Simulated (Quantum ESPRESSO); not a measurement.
# Angle-resolved view of monolayer MgCl2, strain -4 %, part 2 of 5

Wanted: the bands by layer, the work function or ionisation potential, and valence spectra of monolayer MgCl2, strain -4 %.

Quantum ESPRESSO 7.5; DFT, PBEsol, plane waves, ultrasoft GBRV pseudopotentials, scalar-relativistic.

So far, gap on the k-mesh (eV): step 2 (relaxing the atoms) 5.30.

## (3) Self-consistent run

The self-consistent run comes first.

scf.in reads:

```
&control
  calculation = 'scf'
  prefix = 'pes'
  outdir = './tmp'
  pseudo_dir = './pp'
  tprnfor = .true.
/
&system
  ibrav = 0
  nat = 3
  ntyp = 2
  ecutwfc = 40.0
  ecutrho = 200.0
  occupations = 'smearing'
  nbnd = 20
  smearing = 'fd'
  degauss = 0.00147
/
&electrons
  conv_thr = 1.8e-08
  mixing_beta = 0.3
  electron_maxstep = 120
  mixing_mode = 'local-TF'
/
ATOMIC_SPECIES
Cl 35.4500 cl_pbesol_v1.4.uspp.F.UPF
Mg 24.3050 mg_pbesol_v1.4.uspp.F.UPF
CELL_PARAMETERS angstrom
 3.776143470 0.000000000 0.000000000
 0.000000000 3.776143470 0.000000000
 0.000000000 0.000000000 17.661940610
ATOMIC_POSITIONS crystal
Cl 0.000000000 0.500000000 0.578465040
Mg 0.500000000 0.500000000 0.500000000
Cl 0.500000000 0.000000000 0.421534960
K_POINTS automatic
8 8 1 0 0 0
```

The run is started by

```bash
> OMP_NUM_THREADS=1 mpirun -n 4 pw.x -nk 4 -in scf.in > scf.out
```

What it wrote:

```text
[banner, memory and clock lines left out]
Program PWSCF v.7.5 starts

          URL

     Message from routine setup:
     using ibrav=0 with symmetry is DISCOURAGED, use correct ibrav instead

     G-vector sticks info

     bravais-lattice index     =            0
     lattice parameter (alat)  =       7.1359  a.u.
     unit-cell volume          =    1699.5424 (a.u.)^3
     number of atoms/cell      =            3
     number of atomic types    =            2
     number of electrons       =        24.00
     number of Kohn-Sham states=           20
     kinetic-energy cutoff     =      40.0000  Ry
     charge density cutoff     =     200.0000  Ry
     scf convergence threshold =      1.8E-08
     mixing beta               =       0.3000
     number of iterations used =            8  local-TF  mixing
     Exchange-correlation= SLA  PW   PSX  PSC
                           (   1   4  10   8   0   0   0)

     celldm(1)=   7.135877  celldm(2)=   0.000000  celldm(3)=   0.000000
     celldm(4)=   0.000000  celldm(5)=   0.000000  celldm(6)=   0.000000

     crystal axes: (cart. coord. in units of alat)
               a(1) = (   1.000000   0.000000   0.000000 )
               a(2) = (   0.000000   1.000000   0.000000 )
               a(3) = (   0.000000   0.000000   4.677243 )

     reciprocal axes: (cart. coord. in units 2 pi/alat)
               b(1) = (  1.000000  0.000000  0.000000 )
               b(2) = (  0.000000  1.000000  0.000000 )
               b(3) = (  0.000000  0.000000  0.213801 )

     PseudoPot. # 1 for Cl read from file:
     ./pp/cl_pbesol_v1.4.uspp.F.UPF
     Pseudo is Ultrasoft + core correction, Zval =  7.0
     Generated by new atomic code, or converted to UPF format
     Using radial grid of  909 points,  6 beta functions with:
                l(1) =   0
                l(2) =   0
                l(3) =   1
                l(4) =   1
                l(5) =   2
                l(6) =   2
     Q(r) pseudized with  8 coefficients,  rinner =    1.300   1.300   1.300
                                                       1.300   1.300

     PseudoPot. # 2 for Mg read from file:
     ./pp/mg_pbesol_v1.4.uspp.F.UPF
     Pseudo is Ultrasoft, Zval = 10.0
     Generated by new atomic code, or converted to UPF format
     Using radial grid of  821 points,  7 beta functions with:
                l(1) =   0
                l(2) =   0
                l(3) =   0
                l(4) =   1
                l(5) =   1
                l(6) =   2
                l(7) =   2
     Q(r) pseudized with  8 coefficients,  rinner =    1.200   1.200   1.200
                                                       1.200   1.200

     atomic species   valence    mass     pseudopotential
     Cl                7.00    35.45000     Cl( 1.00)
     Mg               10.00    24.30500     Mg( 1.00)

      8 Sym. Ops. (no inversion) found

   Cartesian axes

     site n.     atom                  positions (alat units)
         1        Cl     tau(   1) = (   0.0000000   0.5000000   2.7056216  )
         2        Mg     tau(   2) = (   0.5000000   0.5000000   2.3386215  )
         3        Cl     tau(   3) = (   0.5000000   0.0000000   1.9716214  )

     number of k points=    15  Fermi-Dirac smearing, width (Ry)=  0.0015
                       cart. coord. in units 2pi/alat
        k(    1) = (   0.0000000   0.0000000   0.0000000), wk =   0.0312500
        k(    2) = (   0.0000000   0.1250000   0.0000000), wk =   0.1250000
        k(    3) = (   0.0000000   0.2500000   0.0000000), wk =   0.1250000
        k(    4) = (   0.0000000   0.3750000   0.0000000), wk =   0.1250000
        k(    5) = (   0.0000000  -0.5000000   0.0000000), wk =   0.0625000
        k(    6) = (   0.1250000   0.1250000   0.0000000), wk =   0.1250000
        k(    7) = (   0.1250000   0.2500000   0.0000000), wk =   0.2500000
        k(    8) = (   0.1250000   0.3750000   0.0000000), wk =   0.2500000
        k(    9) = (   0.1250000  -0.5000000   0.0000000), wk =   0.1250000
        k(   10) = (   0.2500000   0.2500000   0.0000000), wk =   0.1250000
        k(   11) = (   0.2500000   0.3750000   0.0000000), wk =   0.2500000
        k(   12) = (   0.2500000  -0.5000000   0.0000000), wk =   0.1250000
        k(   13) = (   0.3750000   0.3750000   0.0000000), wk =   0.1250000
        k(   14) = (   0.3750000  -0.5000000   0.0000000), wk =   0.1250000
        k(   15) = (  -0.5000000  -0.5000000   0.0000000), wk =   0.0312500

     Dense  grid:    80995 G-vectors     FFT dimensions: (  36,  36, 160)

     Smooth grid:    58175 G-vectors     FFT dimensions: (  30,  30, 135)

     Initial potential from superposition of free atoms

     starting charge      23.6998, renormalised to      24.0000

     negative rho (up, down):  3.103E-02 0.000E+00
     Starting wfcs are   13 randomized atomic wfcs +    7 random wfcs

     per-process dynamical memory:    63.6 Mb

     Self-consistent Calculation

     iteration #  1     ecut=    40.00 Ry     beta= 0.30
     Davidson diagonalization with overlap
     ethr =  1.00E-02,  avg # of iterations =  8.3

     Threshold (ethr) on eigenvalues was too large:
     Diagonalizing with lowered threshold

     Davidson diagonalization with overlap
     ethr =  4.21E-04,  avg # of iterations =  2.5

     negative rho (up, down):  3.129E-02 0.000E+00

     total energy              =    -191.93381915 Ry
     estimated scf accuracy    <       0.10173531 Ry

     iteration #  2     ecut=    40.00 Ry     beta= 0.30
     Davidson diagonalization with overlap
     ethr =  4.24E-04,  avg # of iterations =  1.0

     negative rho (up, down):  3.174E-02 0.000E+00

     total energy              =    -191.89861373 Ry
     estimated scf accuracy    <       0.06616205 Ry

     iteration #  3     ecut=    40.00 Ry     beta= 0.30
     Davidson diagonalization with overlap
     ethr =  2.76E-04,  avg # of iterations =  2.7

     negative rho (up, down):  3.079E-02 0.000E+00

     total energy              =    -191.90902309 Ry
     estimated scf accuracy    <       0.00521323 Ry

     iteration #  4     ecut=    40.00 Ry     beta= 0.30
     Davidson diagonalization with overlap
     ethr =  2.17E-05,  avg # of iterations =  7.5

     negative rho (up, down):  2.957E-02 0.000E+00

     total energy              =    -191.90732163 Ry
     estimated scf accuracy    <       0.00325879 Ry

     iteration #  5     ecut=    40.00 Ry     beta= 0.30
     Davidson diagonalization with overlap
     ethr =  1.36E-05,  avg # of iterations =  2.0

     negative rho (up, down):  2.975E-02 0.000E+00

     total energy              =    -191.90767480 Ry
     estimated scf accuracy    <       0.00017476 Ry

     iteration #  6     ecut=    40.00 Ry     beta= 0.30
     Davidson diagonalization with overlap
     ethr =  7.28E-07,  avg # of iterations =  5.7

     negative rho (up, down):  3.108E-02 0.000E+00

     total energy              =    -191.90768736 Ry
     estimated scf accuracy    <       0.00007689 Ry

     iteration #  7     ecut=    40.00 Ry     beta= 0.30
     Davidson diagonalization with overlap
     ethr =  3.20E-07,  avg # of iterations =  4.5

     negative rho (up, down):  3.082E-02 0.000E+00

     total energy              =    -191.90769106 Ry
     estimated scf accuracy    <       0.00001173 Ry

     iteration #  8     ecut=    40.00 Ry     beta= 0.30
     Davidson diagonalization with overlap
     ethr =  4.89E-08,  avg # of iterations =  2.0

     negative rho (up, down):  2.997E-02 0.000E+00

     total energy              =    -191.90768417 Ry
     estimated scf accuracy    <       0.00000668 Ry

     iteration #  9     ecut=    40.00 Ry     beta= 0.30
     Davidson diagonalization with overlap
     ethr =  2.78E-08,  avg # of iterations =  3.1

     negative rho (up, down):  3.007E-02 0.000E+00

     total energy              =    -191.90768437 Ry
     estimated scf accuracy    <       0.00000170 Ry

     iteration # 10     ecut=    40.00 Ry     beta= 0.30
     Davidson diagonalization with overlap
     ethr =  7.09E-09,  avg # of iterations =  2.0

     negative rho (up, down):  2.954E-02 0.000E+00

     total energy              =    -191.90767889 Ry
     estimated scf accuracy    <       0.00000098 Ry

     iteration # 11     ecut=    40.00 Ry     beta= 0.30
     Davidson diagonalization with overlap
     ethr =  4.08E-09,  avg # of iterations =  6.1

     negative rho (up, down):  2.951E-02 0.000E+00

     total energy              =    -191.90767888 Ry
     estimated scf accuracy    <       0.00000005 Ry

     iteration # 12     ecut=    40.00 Ry     beta= 0.30
     Davidson diagonalization with overlap
     ethr =  1.88E-10,  avg # of iterations =  4.0

     negative rho (up, down):  2.945E-02 0.000E+00

     total energy              =    -191.90767867 Ry
     estimated scf accuracy    <       0.00000003 Ry

     iteration # 13     ecut=    40.00 Ry     beta= 0.30
     Davidson diagonalization with overlap
     ethr =  1.29E-10,  avg # of iterations =  2.0

     negative rho (up, down):  2.944E-02 0.000E+00

     End of self-consistent calculation

          k = 0.0000 0.0000 0.0000 (  7227 PWs)   bands (ev):

   -78.3336 -45.3055 -45.2959 -45.2959 -18.4958 -18.1203  -7.4481  -6.5409
    -6.5409  -6.1519  -5.4504  -5.4504  -0.0202   1.0187   2.4646   2.4820
     3.3540   3.8276   4.4885   5.3454

          k = 0.0000 0.1250 0.0000 (  7245 PWs)   bands (ev):

   -78.3335 -45.3054 -45.2963 -45.2959 -18.4594 -18.1099  -7.4524  -6.8085
    -6.5167  -6.1347  -5.6147  -5.4317   0.2936   1.3180   2.5939   2.6245
     3.5269   3.9395   4.5050   5.3428

          k = 0.0000 0.2500 0.0000 (  7252 PWs)   bands (ev):

   -78.3335 -45.3053 -45.2974 -45.2958 -18.3640 -18.0900  -7.6803  -7.0854
    -6.4566  -6.2785  -5.8421  -5.3860   0.9498   2.0301   2.8378   3.0770
     3.7944   4.1065   4.7679   5.5014

          k = 0.0000 0.3750 0.0000 (  7274 PWs)   bands (ev):

   -78.3335 -45.3052 -45.2986 -45.2957 -18.2475 -18.0879  -8.0923  -7.1753
    -6.3945  -6.3936  -5.9681  -5.3397   1.5491   2.6284   3.1151   3.6594
     4.0783   4.4614   5.0329   5.1256

          k = 0.0000-0.5000 0.0000 (  7302 PWs)   bands (ev):

   -78.3335 -45.3051 -45.2990 -45.2957 -18.1748 -18.1105  -8.2645  -7.2416
    -6.3682  -6.3605  -6.0422  -5.3203   1.7868   2.7036   3.5135   4.0264
     4.1755   4.9628   4.9707   5.0424

          k = 0.1250 0.1250 0.0000 (  7230 PWs)   bands (ev):

   -78.3335 -45.3054 -45.2963 -45.2963 -18.4239 -18.0988  -7.4523  -6.8100
    -6.7421  -6.1150  -5.6832  -5.5180   0.6058   1.6098   2.7066   2.7790
     3.6836   4.0581   4.5082   5.2820

          k = 0.1250 0.2500 0.0000 (  7265 PWs)   bands (ev):

   -78.3335 -45.3053 -45.2974 -45.2962 -18.3313 -18.0771  -7.6570  -7.0587
    -6.6923  -6.2481  -5.8897  -5.5175   1.2505   2.2810   2.9209   3.2126
     3.8775   4.2032   4.7998   5.0567

          k = 0.1250 0.3750 0.0000 (  7274 PWs)   bands (ev):

   -78.3335 -45.3051 -45.2985 -45.2962 -18.2187 -18.0719  -8.0567  -7.1245
    -6.6206  -6.3825  -5.9990  -5.4916   1.8487   2.7913   2.9624   3.7135
     4.1490   4.4298   4.8039   5.1254

          k = 0.1250-0.5000 0.0000 (  7274 PWs)   bands (ev):

[...]
4.0822   5.0592   5.0662   5.1803

          k = 0.2500 0.2500 0.0000 (  7260 PWs)   bands (ev):

[...]
3.8961   4.4139   4.7681   5.0641

          k = 0.2500 0.3750 0.0000 (  7256 PWs)   bands (ev):

[...]
4.3459   4.5931   5.0463   5.4956

          k = 0.2500-0.5000 0.0000 (  7252 PWs)   bands (ev):

   -78.3334 -45.3049 -45.2989 -45.2973 -18.0825 -18.0492  -8.1605  -7.0251
    -7.0164  -6.3610  -6.1881  -5.7712   2.1626   2.2299   2.9570   3.8280
     4.8448   5.1629   5.3983   5.6419

          k = 0.3750 0.3750 0.0000 (  7262 PWs)   bands (ev):

   -78.3334 -45.3048 -45.2984 -45.2984 -18.0635 -18.0037  -8.0978  -7.2798
    -6.8311  -6.4056  -6.3456  -5.8806   1.7583   1.8735   3.1066   3.9747
     4.6529   5.2716   6.1035   6.1974

          k = 0.3750-0.5000 0.0000 (  7256 PWs)   bands (ev):

   -78.3334 -45.3047 -45.2989 -45.2984 -18.0147 -18.0047  -8.1903  -7.2746
    -6.8521  -6.3861  -6.3790  -5.9496   1.6197   1.6388   3.0366   3.8895
     5.4729   5.8096   6.1518   6.3913

          k =-0.5000-0.5000 0.0000 (  7324 PWs)   bands (ev):

   -78.3334 -45.3047 -45.2988 -45.2988 -17.9860 -17.9860  -8.2504  -7.3066
    -6.8191  -6.4056  -6.4056  -6.0302   1.4063   1.4063   3.0007   3.8698
     6.0711   6.6496   6.6646   6.6646

     the Fermi energy is    -3.8102 ev

!    total energy              =    -191.90767878 Ry
     estimated scf accuracy    <          9.5E-09 Ry
     smearing contrib. (-TS)   =       0.00000000 Ry
     internal energy E=F+TS    =    -191.90767878 Ry

     The total energy is F=E-TS. E is the sum of the following terms:
     one-electron contribution =    -600.66966019 Ry
     hartree contribution      =     297.74555023 Ry
     xc contribution           =     -35.39878454 Ry
     ewald contribution        =     146.41521573 Ry

     convergence has been achieved in  13 iterations

     negative rho (up, down):  2.944E-02 0.000E+00

     Forces acting on atoms (cartesian axes, Ry/au):

     atom    1 type  1   force =     0.00000000    0.00000000    0.00088000
     atom    2 type  2   force =     0.00000000    0.00000000    0.00000000
     atom    3 type  1   force =     0.00000000    0.00000000   -0.00088000

     Total force =     0.001245     Total SCF correction =     0.000198
     SCF correction compared to forces is large: reduce conv_thr to get better values

     XML data file, charge density, pseudopotentials, collected wavefunctions

                                        0.00s GPU  (     269 calls)
```

Run time: 56 s. Hardware: 4 MPI ranks of Intel Xeon at 2.50GHz (Skylake/Cascade Lake), shared host; 3.7 min of CPU time.

Numbers from this step:

```yaml
free_energy: -2611.0370 eV
fermi_energy: -3.810 eV
```

## (4) Planar potential and vacuum level

pp.x writes the bare plus Hartree potential and average.x takes its planar mean, whose flat part in the vacuum is the vacuum level.

pp.in reads:

```
&inputpp
  prefix = 'pes'
  outdir = './tmp'
  filplot = 'v.dat'
  plot_num = 11
/
```

average.in reads:

```
1
v.dat
1.0
400
3
3.779
```

The run is started by

```bash
> OMP_NUM_THREADS=1 pp.x -in pp.in > pp.out
> OMP_NUM_THREADS=1 average.x < average.in > average.out
```

What it wrote:

```text
[banner, memory and clock lines left out]
Program POST-PROC v.7.5 starts

          URL

     ./tmp/pes.save/

     IMPORTANT: XC functional enforced from input :
     Exchange-correlation= PBESOL
                           (   1   4  10   8   0   0   0)
     Any further DFT definition will be discarded
     Please, verify this is what you really want

     G-vector sticks info

     negative rho (up, down):  2.944E-02 0.000E+00

     Calling punch_plot, plot_num =  11
     Writing data to file  v.dat
     Message from routine chdens:
     namelist plot not found or invalid, exiting
```

Wall time 5.8 s (1 MPI rank).

Numbers from this step:

```
ionisation potential, upper face                                    : 8.002 eV
upper vacuum level less the lowest empty level (Kohn–Sham affinity) : 2.702 eV
ionisation potential, lower face                                    : 8.002 eV
```

From the valence-band maximum. Planar mean, electrostatic potential against z:

```csv
z (Å),"planar mean, electrostatic potential (eV)"
0.0,8.00
0.5,8.00
1.0,8.00
1.5,8.00
2.0,8.00
2.5,8.00
3.0,8.00
3.5,8.00
4.0,8.00
4.5,8.00
5.0,7.99
5.5,7.96
6.0,7.77
6.5,6.68
7.0,1.09
7.5,-5.75
8.0,0.0980
8.5,-0.898
9.0,-2.16
9.5,0.898
10.0,-4.51
10.5,-2.25
11.0,5.71
11.5,7.59
12.0,7.93
12.5,7.99
13.0,8.00
13.5,8.00
14.0,8.00
14.5,8.00
15.0,8.00
15.5,8.00
16.0,8.00
16.5,8.00
17.0,8.00
17.5,8.00
```

(Part 2 of 5 ends here.)

[Logs are printed without paths, hosts, clocks, repeated set-up lines and the standing remarks that a program may print on its own settings, such as how far it seeks lower states.]

[Hosts, paths, dates, database ids (printed as entryN), source tags and the programs' standing remarks are cut or masked in the printed files.]

[Maps of the electrostatic potential energy from the unnamed code leave out the sawtooth potential of an applied field or a dipole correction, so their vacuum need not be flat; work functions include it.]
